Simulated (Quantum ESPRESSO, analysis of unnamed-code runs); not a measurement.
# Calculated records

### LiCl (Fm-3m):V_Cl, the line between charges +1/0 (Quantum ESPRESSO)

The cell holds 53 atoms: 27 Li and 26 Cl. Its edges and angles: a = 10.527 Å, b = 10.527 Å, c = 10.527 Å, α = 60.0°, β = 60.0°, γ = 60.0°. It derives from LiCl. Nearest the centre at fractional (0.500, 0.500, 0.500): Li46 at 2.48 Å, Li44 at 2.48 Å, Li34 at 2.48 Å, Li28 at 2.48 Å, Li50 at 2.49 Å, Li32 at 2.49 Å, Cl39 at 3.49 Å, Cl24 at 3.49 Å.

| Quantity | Value |
| --- | --- |
| method | Quantum ESPRESSO plane-wave DFT, LDA, GBRV 1.5 LDA potentials; relaxation of all atoms of a defect supercell at fixed charge in a uniform background (and 2 further levels or steps) |
| program | Quantum ESPRESSO 7.5 and analysis of the unnamed code runs 0.2.0 |
| settings of one run | cutoff 612.256 eV, 140 bands, potential files Li: li_lda_v1.4.uspp.F.UPF, Cl: cl_lda_v1.4.uspp.F.UPF, valence Li: 3.0, Cl: 7.0 e, potential kinds Li: us, Cl: us, LDA form PZ81 |
| cost | 12 runs, 27 min in all on 4 MPI ranks of Arm Neoverse V2, shared host (the runs of this entry) |
| notes | The program’s warnings: negative rho. These are differences at fixed charge from uncorrected cell energies; ions beyond the cell can’t answer, so in an ionic host they are too small. No level is placed here, since that needs the host’s edges and a correction. Limits: one start from small random displacements, which can miss a deeper distorted minimum; one cell of 53 atoms at the zone centre, images 10.5 Å apart; that one point can miss the host’s band edges, so a level near an edge may be bound by the sampling alone; LDA makes the gap too small and tends to spread out bound carriers. |
| ΔQ | 2.00 amu½ Å |
| relaxation energy of charge plus 1 | 0.69 eV |
| relaxation energy of charge 0 | 0.50 eV |
| Huang–Rhys factor of charge 0 | 15.2 |

The change of charge moves the atoms by ΔQ = 2.00 amu½ Å, and the cell's lattice takes up 0.69 eV (charge +1) and 0.50 eV (charge 0). From the minimum of charge 0 to that of charge +1 the largest moves are 0.24 to 0.25 Å, by 6 Li atoms, 2.5 Å from the defect's centre.

[Hosts, paths, dates, database ids (printed as entryN), source tags and the programs' standing remarks are cut or masked in the printed files.]
